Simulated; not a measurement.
# The hydrogen on a lattice site H_F in KAsF6 (R-3) at charge 0, part 2 of 2

How does the lattice of KAsF6 (R-3) respond to H_F at charge 0, and which states lie at the filling edge? The model is a cell of 64 host atoms with 1 F taken out and 1 H put in.

Plane-wave PAW DFT, PBEsol; relaxation and single points of a defect supercell.

So far: The structure; Relaxation, PBEsol.

## Step 3: Single point on the relaxed structure

Level of this step: plane-wave PAW DFT, PBEsol; single point of a neutral defect supercell on the structure relaxed with PBEsol.

Defect states can disperse in a cell of this size, so the energy is taken again at a 2×2×2 shifted mesh, on the relaxed structure. This run also reports how far each state near the gap is spread.

The sampling is now a 2×2×2 shifted mesh.

File q0.point/input.yaml:

```yaml
crystal:
  checkpoint: "../q0.relax.run"
  host: checkpoint
basis:
  ecutwfc: 420
  xc_grid: 2
hamiltonian:
  xc: pbesol
kpoints:
  mp_grid: { grid: [2, 2, 2], shift: [0.5, 0.5, 0.5] }
scf:
  occupations: { method: fermi_dirac, width: 0.01 }
  max_iter: 100
output:
  forces: true
  eigenvalues: true
  charged_corrections:
    epsilon: [1.98, 1.98, 2.03]
    static_epsilon: [8.0, 8.0, 5.61]
    defect_position: [0.388024, 0.361206, 0.537793]
  eigenstates: { localisation: true }
  populations: true
  band_densities: [{ bands: [v1, v1] }, { bands: [c1, c1] }]
  write_density: true
  write_potential: true
  volumetric_format: npy
checkpoint:
  read: "../q0.relax.run"
  write: "../q0.point.run"
  compress: false
  write_wavefunctions: false
  write_every: 100000
```

The run is started by

```
$ dft run input.yaml --threads 4 --pin off --max-ram 7536MiB --backend cpu --events-out ev --progress --plain --runs-dir out
```

Numbers of over 12 decimals in the logs are rounded to 6 here.

The program printed:

```text
[...]
crystal.checkpoint: the structure is that of <dir>, a `relax` run, at its step 8: its result, under pbesol at a charge of 0 e; 64 atoms read, 0 with a starting moment; crystal.structure_sha256 for this input is
[...]
Crystal: 64 atoms, lattice volume = 929.417 Å³
Basis set: ecut = 420 eV, 18215 PW (Γ), exchange–correlation on 144×144×144 points (8 copies of the dense FFT grid, shifted against one another)
Bands: 325, of which v1, the nominal top of the filled ones, is band 261 counted from 1 (260 counted from 0)
Symmetry: 1 space group operations
[...]
k-points: 4 of 8 (time reversal used)
[...]
Stability of the state it starts from, as read at its close in the unpolarized treatment: not read negative (Ritz values of 1 − χ₀K, real part plus size of imaginary part, from 1.0 to 1.2, by its mixing steps under no symmetry)
[...]
iter 1 solved again at ethr=4.55e-8 eV; its pass at ethr=3.10e-3 eV (dr2=2.38e-4 eV) is discarded
[...]
SCF iter   3: F=-88291.730640 eV  HF=-88291.730640 eV  |F-HF|=2.17e-9  |Δ(HF+E_count)|=   7.33e-7  Δρ=2.36e-6  dr2=2.59e-8  ethr=1.92e-11  ⟨swp⟩=12.2  Hψ=8626  notcnv=0
SCF 1 converged in 3 iterations: F = -88291.730640 eV  dr2 = 2.59e-8
[...]
SCF converged after 3 iterations
Free energy (F): -88291.730640 eV
[...]
Internal energy: -88291.730640 eV  (E = F + TS)
E sigma→0 (E₀):  -88291.730640 eV
Fermi energy:    3.464968 eV
[...]
--- Forces (eV/Å), atoms counted from 1 ---
  atom   1  K     -0.00051859    -0.00021870    -0.00251354
  atom   2  As    -0.00085964     0.01876637     0.00400148
  [... 6 atoms left out ...]
  atom   9  K      0.00104320     0.00036554    -0.00155143
  [... 1 atom left out ...]
  atom  11  F      0.00486081    -0.00107883     0.00349818
  [... 2 atoms left out ...]
  atom  14  H     -0.00069285     0.00510684    -0.00078305
  [... 1 atom left out ...]
  atom  16  F     -0.00263977     0.00061514     0.00015599
  [... 6 atoms left out ...]
  atom  23  F      0.00081749    -0.00388367    -0.00042621
  [... 8 atoms left out ...]
  atom  32  F      0.00319954    -0.00183815    -0.00492360
  [... 4 atoms left out ...]
  atom  37  F      0.00140563    -0.00113380     0.00202394
  [... 5 atoms left out ...]
  atom  43  F     -0.00007798    -0.00316543     0.00048431
  [... 14 atoms left out ...]
  atom  58  As    -0.00453732     0.00205243     0.00705469
  [... 6 atoms left out ...]
  max |Σ_I F_I| component: 6.03e-5 eV/Å
--- Band table (eV) ---
[...]
[... further k-points left out ...]
--- Löwdin populations: 64 sites ---
  site symbol       q [e]
     0      K      8.1738
     1     As     12.7718
  [... 6 atoms left out ...]
     8      K      8.1708
  [... 1 atom left out ...]
    10      F      7.4625
  [... 2 atoms left out ...]
    13      H      1.0221
  [... 1 atom left out ...]
    15      F      7.4631
  [... 6 atoms left out ...]
    22      F      7.4913
  [... 8 atoms left out ...]
    31      F      7.4939
  [... 4 atoms left out ...]
    36      F      7.4919
  [... 5 atoms left out ...]
    42      F      7.4924
  [... 14 atoms left out ...]
    57     As     13.0616
  [... 6 atoms left out ...]
  spilling = 0.004972 (of n_electrons = 522.000000)
--- Band densities, each state counted as filled ---
  window                                       electrons  max residual (eV)  cut levels
  bands: [v1, v1]                               2.000000             1.8e-9           0
  bands: [c1, c1]                               2.000000             1.7e-4           0
```

Run time: 75 s. Hardware: 4 threads of Arm Neoverse V2, shared host; peak memory 5 GiB; 4.6 min of CPU time.

Under PBEsol at a 2×2×2 shifted mesh the largest force component on this structure is 0.02 eV/Å.

From eigenstates.tsv, first k-point; energies on the run's zero. The participation number counts the atoms that a state is spread over, of 64; bands count from 0.

```csv
spin,band,energy (eV),occupation,participation,largest share on,share
both,255,0.277,2.00,29.6,F44,0.07
both,256,0.308,2.00,5.9,F52,0.36
both,257,0.345,2.00,10.9,F52,0.25
both,258,0.392,2.00,25.9,F52,0.11
both,259,0.551,2.00,5.7,F23,0.22
both,260,0.879,2.00,5.4,H14,0.31
both,261,6.157,0.00,45.5,As10,0.05
both,262,6.374,0.00,23.9,As50,0.12
both,263,6.414,0.00,27.0,As26,0.09
both,264,6.497,0.00,16.0,As2,0.17
both,265,6.548,0.00,23.1,As18,0.10
```

Under PBEsol at the first k-point of a 2×2×2 shifted mesh, the highest filled state is spread over 5 of 64 atoms, and the lowest empty one, 5.28 eV above it, is spread over 45 of 64 atoms.

Löwdin populations of the atoms near the centre, and their excess over far atoms of the same element, which can also hold differences between inequivalent host sites (the log counts sites from 0):

```csv
atom,distance from the centre (Å),electrons,excess
H14,0.34,1.022,-
As58,1.75,13.062,0.290
F37,2.42,7.492,0.038
F23,2.42,7.491,0.037
F43,2.67,7.492,0.038
F16,2.67,7.463,0.009
F32,2.68,7.494,0.040
F11,2.74,7.462,0.008
```

Smooth density of the highest filled band in the ab plane at fractional z = 0.538, through the centre, with atoms of As and H and F within 0.45 Å of it.

Ten steps, logarithmic in the rise over the least value, from '_' (0.00 Å⁻³) to '@' (0.62 Å⁻³), each cell a mean:
```
________________________________________________________
____________________....________________________________
__________________..::::________________________________
____________________::::________________________________
________________________________________________________
________________________________________________________
________________________________________________________
__________________________....__________________________
__________________________..____________________________
________________________________________________________
__________________________....________....______________
____________________..::----::::____..::::..____________
__________________..==**##**==::....__::::..____________
________________..==**%%@@%%++::..::____________________
________________::==##@@@@##==..__..____________....____
________________::==**%%##++--__________________......__
________________..--======--..__________________________
__________________........______________________________
________________________________________________________
________________________________________________________
________________________________________________________
________________________________________________________
________________________________________________________
________________________________________________________
```
Columns run along a (9.9 Å), rows up along b (9.9 Å). Atoms in or near the plane, at fractional coordinates: As at (0.00, 0.00), H at (0.41, 0.39), As at (0.01, 0.49), F at (0.38, 0.88), As at (0.50, 0.01), F at (0.90, 0.35), As at (0.50, 0.50), F at (0.88, 0.86).

Smooth density of the lowest empty band in the ab plane at fractional z = 0.538, through the centre, with atoms of As and H and F within 0.45 Å of it.

Values in units of 1e-2 Å⁻³, 13 rows by 16 columns, each cell a mean:
```
2.4 0.6 0.0 0.0 0.0 0.2 1.5 1.5 2.0 0.2 0.0 0.0 0.0 0.0 0.6 2.2
0.3 0.0 0.0 0.1 0.2 1.3 5.0 0.3 0.1 0.0 0.0 0.1 0.1 0.7 6.4 0.5
0.0 0.0 0.1 0.1 0.2 0.5 0.2 0.0 0.0 0.0 0.0 0.1 0.2 1.1 0.6 0.0
0.0 0.0 0.1 0.1 0.1 0.1 0.0 0.0 0.0 0.0 0.0 0.0 0.1 0.1 0.1 0.0
0.1 0.0 0.0 0.0 0.0 0.0 0.0 0.0 0.0 0.0 0.0 0.0 0.0 0.0 0.0 0.0
1.8 1.1 0.1 0.0 0.0 0.0 0.0 0.1 0.2 0.1 0.0 0.0 0.0 0.0 0.1 0.8
1.7 1.5 0.1 0.0 0.0 0.0 0.0 0.2 0.1 0.1 0.0 0.0 0.0 0.0 0.3 2.2
1.2 0.2 0.2 0.0 0.0 0.1 0.2 0.2 0.1 0.0 0.0 0.0 0.0 0.0 2.1 1.1
0.0 0.0 0.0 0.1 0.1 0.1 0.2 0.1 0.0 0.0 0.0 0.0 0.1 0.5 2.8 0.9
0.0 0.0 0.1 0.1 0.1 0.1 0.1 0.0 0.0 0.0 0.1 0.1 0.1 0.3 0.2 0.0
0.0 0.0 0.1 0.1 0.1 0.0 0.0 0.0 0.0 0.0 0.0 0.1 0.1 0.1 0.1 0.0
0.9 0.3 0.1 0.0 0.0 0.0 0.0 0.6 1.5 0.5 0.0 0.0 0.0 0.0 0.0 0.4
2.3 1.7 0.1 0.0 0.0 0.1 0.7 2.6 2.3 1.4 0.0 0.0 0.0 0.1 0.7 2.5
```
Columns run along a (9.9 Å), rows up along b (9.9 Å). Atoms in or near the plane, at fractional coordinates: As at (0.00, 0.00), H at (0.41, 0.39), As at (0.01, 0.49), F at (0.38, 0.88), As at (0.50, 0.01), F at (0.90, 0.35), As at (0.50, 0.50), F at (0.88, 0.86).

Valence density in the ab plane at fractional z = 0.538, through the centre, with atoms of As and H and F within 0.45 Å of it. It is the smooth field of the valence electrons, not physical close to the nuclei.

Values in units of 1e0 e/Å³, 13 rows by 16 columns, each cell a mean:
```
3.4 0.8 0.5 0.1 0.1 0.8 1.9 1.5 1.5 0.7 0.4 0.1 0.0 0.3 0.8 2.6
0.2 0.2 0.2 0.0 0.2 4.7 7.8 0.9 0.1 0.1 0.1 0.0 0.2 3.6 7.7 1.2
0.0 0.0 0.0 0.0 0.1 0.7 0.9 0.1 0.0 0.0 0.0 0.0 0.1 1.6 2.7 0.3
0.0 0.1 0.2 0.1 0.0 0.0 0.0 0.0 0.0 0.1 0.1 0.0 0.0 0.1 0.1 0.0
0.2 0.5 0.7 0.2 0.0 0.0 0.1 0.3 0.2 0.3 0.3 0.1 0.0 0.0 0.1 0.1
1.8 0.7 0.3 0.1 0.0 0.0 0.2 1.0 2.3 0.6 0.2 0.1 0.0 0.0 0.2 0.7
8.0 1.6 0.8 0.3 0.0 0.1 0.3 3.3 7.6 1.2 0.8 0.3 0.0 0.1 0.2 2.1
0.7 0.7 1.0 0.3 0.0 0.1 0.8 1.0 0.6 0.4 0.5 0.2 0.0 0.6 3.2 1.7
0.1 0.1 0.1 0.0 0.0 0.1 0.4 0.2 0.1 0.0 0.0 0.0 0.1 1.8 8.2 2.2
0.0 0.1 0.1 0.0 0.0 0.0 0.0 0.0 0.0 0.1 0.1 0.0 0.0 0.2 0.5 0.2
0.1 0.6 0.8 0.2 0.0 0.0 0.1 0.2 0.1 0.4 0.6 0.2 0.0 0.0 0.0 0.1
0.5 0.8 0.7 0.1 0.0 0.1 0.3 0.7 0.8 0.5 0.4 0.1 0.0 0.0 0.2 0.4
6.8 0.8 0.2 0.1 0.0 0.1 0.3 3.5 6.9 0.9 0.3 0.1 0.0 0.1 0.3 3.4
```
Columns run along a (9.9 Å), rows up along b (9.9 Å). Atoms in or near the plane, at fractional coordinates: As at (0.00, 0.00), H at (0.41, 0.39), As at (0.01, 0.49), F at (0.38, 0.88), As at (0.50, 0.01), F at (0.90, 0.35), As at (0.50, 0.50), F at (0.88, 0.86).

## Step 4: What came out

```
charge                                                                 : 0
total moment                                                           : none, the run has no spin polarisation
energy gained in the first finished relaxation of this state as set up : 1.97 eV, from the randomly displaced start
largest displacement from the ideal sites                              : 0.34 Å
neighbours of H14                                                      : As 1.51, F 2.38, F 2.38, F 2.38, F 2.39, F 2.78, F 2.83 Å
move of H14 off its site                                               : 0.34 Å
highest filled state at the first k-point                              : spread over 5 of 64 atoms
lowest empty state at the first k-point                                : 5.28 eV above it, spread over 45 of 64 atoms
```

At charge 0 the cell relaxes by 1.97 eV from its start (a figure that depends in part on that start) in its first finished relaxation; after the last one (PBEsol) atoms stand up to 0.34 Å from the ideal sites; at the first k-point the highest filled state is spread over 5 of 64 atoms and the lowest empty one lies 5.28 eV above it. place-levels (PBEsol) holds charge 0 at 0 μB, and puts (+1/0) at 2.33 eV and (0/−1) at 5.32 eV above the valence top, with a gap of 5.31 eV. The energy fell by 1.970 eV from the randomly displaced start; against the sites as typed, H14 ends farthest off, by 0.34 Å, once the mean shift is taken out. Keep in mind: PBEsol makes the gap too small and tends to spread out bound carriers.

[Logs are printed without paths, hosts, clocks, repeated set-up lines and the standing remarks that a program may print on its own settings, such as how far it seeks lower states.]

[Hosts, paths, dates, database ids (printed as entryN), source tags and the programs' standing remarks are cut or masked in the printed files.]

[A defect's name tells the site on which it was built; relaxed atoms can leave that site.]

[For some hosts the program warned that the k-mesh of the response run may be too coarse for force constants and the static dielectric constant; such warnings are not shown here.]
